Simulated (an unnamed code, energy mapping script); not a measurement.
# Fe2As: J from the energies of magnetic orders, part 2 of 2

How strongly do the moments of Fe2As couple under PBEsol? The plan is to run several orders and fit a Heisenberg model.

PBEsol; plane waves, collinear spin, no spin–orbit coupling.

So far. Step 5 (Order 4: uncompensated +−++, cell A of 6 atoms): The run ends ferromagnetic, not as typed: a moment turned or collapsed in the SCF or in the program's search for a lower state. Step 6 (Run 5 (uncompensated +++−; cell A, 6 atoms)): The run ends ferrimagnetic, 68.16 meV a magnetic atom above the parallel order of its cell (energies taken at zero occupation width, not the printed F).

The database entry behind the starting cell is an old determination (1935), so it need not match the best structure at ambient conditions.

In doubt: warnings of the run leave room for a lower electronic state (step 8), so energies may not be the lowest and differences between runs may mislead.

## 7. Parallel start in cell B (12 atoms)

The parallel order again, as the reference for this cell.

input.yaml

```yaml
crystal:
  lattice:
    - [-3.627, 0.0, 0.0]
    - [0.0, 3.627, 5.973]
    - [0.0, 3.627, -5.973]
  atoms:
    - { symbol: Fe, position: [0.0, 0.0, 0.0], spin: 2.8 }
    - { symbol: Fe, position: [0.0, 0.5, 0.5], spin: 2.8 }
    - { symbol: Fe, position: [0.5, 0.25, 0.25], spin: 2.8 }
    - { symbol: Fe, position: [0.5, 0.75, 0.75], spin: 2.8 }
    - { symbol: Fe, position: [0.0, 0.415, 0.085], spin: 2.8 }
    - { symbol: Fe, position: [0.0, 0.915, 0.585], spin: 2.8 }
    - { symbol: Fe, position: [0.5, 0.335, 0.665], spin: 2.8 }
    - { symbol: Fe, position: [0.5, 0.835, 0.165], spin: 2.8 }
    - { symbol: As, position: [0.0, 0.6175, 0.8825] }
    - { symbol: As, position: [0.0, 0.1175, 0.3825] }
    - { symbol: As, position: [0.5, 0.1325, 0.8675] }
    - { symbol: As, position: [0.5, 0.6325, 0.3675] }
magnetization:
  spin_polarized: true
kpoints:
  mp_grid: { grid: [8, 5, 5] }
hamiltonian:
  xc: pbesol
scf:
  occupations: { method: fermi_dirac, width: 0.1 }
output:
  eigenvalues: true
```

Run with:

```bash
$ dft run input.yaml --threads 4 --pin off --max-ram 14336MiB --backend cpu --events-out ev --progress --plain --runs-dir out
```

Numbers of over 12 decimals in the logs are rounded to 6 here.

The log of the run:

```text
[...]
Crystal: 12 atoms, lattice volume = 157.151 Å³
Basis set: ecut = 420 eV, 3051 PW (Γ)
Bands: 127, of which v1, the nominal top of the filled ones, is band 94 counted from 1 (93 counted from 0)
Symmetry: 16 space group operations
[...]
k-points: 45 of 200
[...]
Starting moments: Σ|m| = 22.4 μB on 8 of 12 sites
[...]
k-point 0 ↑: bands = [... 90 lower, 15.8336, 15.8338, 16.0108, 16.0108, 16.0855, 16.0855, 16.4160, 16.4585, ... 29 higher]
  k-point 1 ↑: bands = [... 90 lower, 15.8015, 15.8569, 15.9124, 16.1300, 16.2045, 16.2495, 16.3280, 16.4807, ... 29 higher]
  k-point 2 ↑: bands = [... 90 lower, 15.7393, 15.7561, 16.1770, 16.2855, 16.3043, 16.4604, 16.4946, 16.5275, ... 29 higher]
  k-point 44 ↓: bands = [... 90 lower, 17.3721, 17.3721, 17.8465, 17.8465, 17.8552, 17.8552, 17.8894, 17.8894, ... 29 higher]
[key lines of the parts left out:]
SCF converged after 19 iterations
Magnetization: 13.1826 μB (100.5913 up, 87.4087 down)
Free energy (F): -54844.117041 eV
Fermi energy:    17.135250 eV
```

The job ended after 68 s (4 threads of Arm Neoverse V2, shared host; peak memory 1.7 GiB).

The run ends ferromagnetic. For each magnetic atom its energy differs from the parallel run of the first cell by 0.02 meV, an error that one common reference would have brought in.

## 8. Compensated +−+−++−− start in cell B (12 atoms)

This order reverses 1 of the 2 neighbours at 2.56 Å and 2 of the 4 neighbours at 2.68 Å, counted for an average magnetic atom.

input.yaml

```yaml
crystal:
  lattice:
    - [-3.627, 0.0, 0.0]
    - [0.0, 3.627, 5.973]
    - [0.0, 3.627, -5.973]
  atoms:
    - { symbol: Fe, position: [0.0, 0.0, 0.0], spin: 2.8 }
    - { symbol: Fe, position: [0.0, 0.5, 0.5], spin: -2.8 }
    - { symbol: Fe, position: [0.5, 0.25, 0.25], spin: 2.8 }
    - { symbol: Fe, position: [0.5, 0.75, 0.75], spin: -2.8 }
    - { symbol: Fe, position: [0.0, 0.415, 0.085], spin: 2.8 }
    - { symbol: Fe, position: [0.0, 0.915, 0.585], spin: 2.8 }
    - { symbol: Fe, position: [0.5, 0.335, 0.665], spin: -2.8 }
    - { symbol: Fe, position: [0.5, 0.835, 0.165], spin: -2.8 }
    - { symbol: As, position: [0.0, 0.6175, 0.8825] }
    - { symbol: As, position: [0.0, 0.1175, 0.3825] }
    - { symbol: As, position: [0.5, 0.1325, 0.8675] }
    - { symbol: As, position: [0.5, 0.6325, 0.3675] }
magnetization:
  spin_polarized: true
kpoints:
  mp_grid: { grid: [8, 5, 5] }
hamiltonian:
  xc: pbesol
scf:
  occupations: { method: fermi_dirac, width: 0.1 }
output:
  eigenvalues: true
```

The log of the run:

```text
[...]
Crystal: 12 atoms, lattice volume = 157.151 Å³
Basis set: ecut = 420 eV, 3051 PW (Γ)
Bands: 127, of which v1, the nominal top of the filled ones, is band 94 counted from 1 (93 counted from 0)
Symmetry: 2 space group operations
[...]
k-points: 65 of 200 (time reversal used)
[...]
Starting moments: Σ|m| = 22.4 μB on 8 of 12 sites
[...]
k-point 0 ↑: bands = [... 90 lower, 16.7406, 16.8654, 17.2068, 17.2495, 17.2627, 17.3893, 17.4545, 17.4924, ... 29 higher]
  k-point 1 ↑: bands = [... 90 lower, 16.8149, 16.8887, 17.1772, 17.2142, 17.2640, 17.3360, 17.4940, 17.5657, ... 29 higher]
  k-point 2 ↑: bands = [... 90 lower, 16.7562, 16.9233, 17.1129, 17.1763, 17.2519, 17.2804, 17.5187, 17.6410, ... 29 higher]
  k-point 64 ↓: bands = [... 90 lower, 16.6268, 16.6661, 16.9894, 16.9967, 17.3445, 17.4193, 17.4500, 17.4872, ... 29 higher]
[key lines of the parts left out:]
SCF converged after 19 iterations
Magnetization: 0.0000 μB (94.0000 up, 94.0000 down)
Free energy (F): -54843.545630 eV
Fermi energy:    17.196226 eV
```

It took 3 min on 4 threads; peak memory 2.1 GiB.

The run ends antiferromagnetic, 77.73 meV a magnetic atom above the parallel order of its cell (energies taken at zero occupation width, not the printed F).

## 9. The fit

Each energy difference is a sum of couplings weighted by the pairs that the order reverses. A few near shells are fitted to the differences by least squares. Energies are those extrapolated to zero occupation width, not the free energies F.

Energies from the parallel order of the same cell:

| order | atoms | energy (meV a magnetic atom) | moments (μB) | moments kept as typed | opposed neighbours at 2.56, 2.68 Å |
| --- | --- | --- | --- | --- | --- |
| parallel in cell A | 6 | 0.00 | 1.06 to 2.29 | yes | 0, 0 |
| compensated +−+− in cell A (typed; ended ferromagnetic) | 6 | 0.00 | 1.06 to 2.29 | no | 2, 2 |
| compensated ++−− in cell A (typed; ended ferromagnetic) | 6 | 0.00 | 1.06 to 2.29 | no | 0, 4 |
| uncompensated +−++ in cell A (typed; ended ferromagnetic) | 6 | 0.00 | 1.06 to 2.29 | no | 2, 2 |
| uncompensated +++− in cell A | 6 | 68.16 | 1.47 to 2.42 | yes | 0, 2 |
| parallel in cell B | 12 | 0.00 | 1.06 to 2.29 | yes | 0, 0 |
| compensated +−+−++−− in cell B | 12 | 77.73 | 1.41 to 2.34 | yes | 1, 2 |

The Heisenberg fit (each pair counts twice, positive J is ferromagnetic):

| pair | distance (Å) | neighbours | J (meV) |
| --- | --- | --- | --- |
| Fe–Fe | 2.56 | 2 | 4.79 |
| Fe–Fe | 2.68 | 4 | 17.0 |

These orders cannot tell some unfitted shells from fitted ones: the value at 2.56 Å holds J(2.56) + J(3.63) and the value at 2.68 Å holds J(2.68) + J(3.27) + J(4.39); other unfitted shells add to the values wholly or in part. No temperature is drawn.

Limits of this fit: moments change by up to 39 % between orders; some orders lost their moments or signs, so no temperature is drawn from a model of fixed moments; 3 of the orders did not finish or lost their signs.

## 10. Beside the first set of runs

The first set of orders, under PBE, took 1.6 h of CPU time summed over its finished orders (seed run apart), these 38 min.

| quantity | this set | first set |
| --- | --- | --- |
| J at 2.56 Å, meV | 4.79 | 6.80 |
| J at 2.68 Å, meV | 17.0 | 15.1 |

The coupling that led in the first set goes from 15.1 to 17.0 meV.

## 11. Summary of results

| Item | Value |
| --- | --- |
| lowest order tried | parallel |
| largest fitted value (a combination of shells), Fe–Fe at 2.68 Å | 17.0 meV |

In words: Of the orders tried, Fe2As prefers parallel moments under PBEsol. How the layers stack magnetically is not fixed by these couplings. The coupling at 2.68 Å is 1.1 times that of the first set, at 0.41 times the CPU time. The largest fitted value is 17 meV, at 2.68 Å. It is a combination of shells that these orders cannot split, so neither its size nor its sign can be laid on that pair alone. The orders also reverse pairs at 3.27, 3.63 and 4.39 Å, which are not fitted, so the fitted values hold their part too. 2 energy differences fix 2 couplings with none to spare, so the fit tests nothing. In the fitted orders moments change by up to 39 % against the parallel run of the same cell, so a model of fixed spins is doubtful here. Orders that lost their signs are left out of the fit. Every order is gapless on its mesh at this level. In a metal exchange reaches farther, and a short model of fixed moments is less apt. With a near shell that the orders cannot separate, no temperature is given. Some orders lost their moments or signs, so a model of fixed moments fits this crystal badly and no temperature is given.

[Logs and program files are shortened in this print: banners, set-up blocks, solver, clock and traceback lines can be left out without a mark of their own.]

[Logs are printed without paths, hosts, clocks, repeated set-up lines and the standing remarks that a program may print on its own settings, such as how far it seeks lower states.]

[Hosts, paths, dates, database ids (printed as entryN), source tags and the programs' standing remarks are cut or masked in the printed files.]

[Where a cell is said to come from a database of computed structures, the database is the Materials Project.]
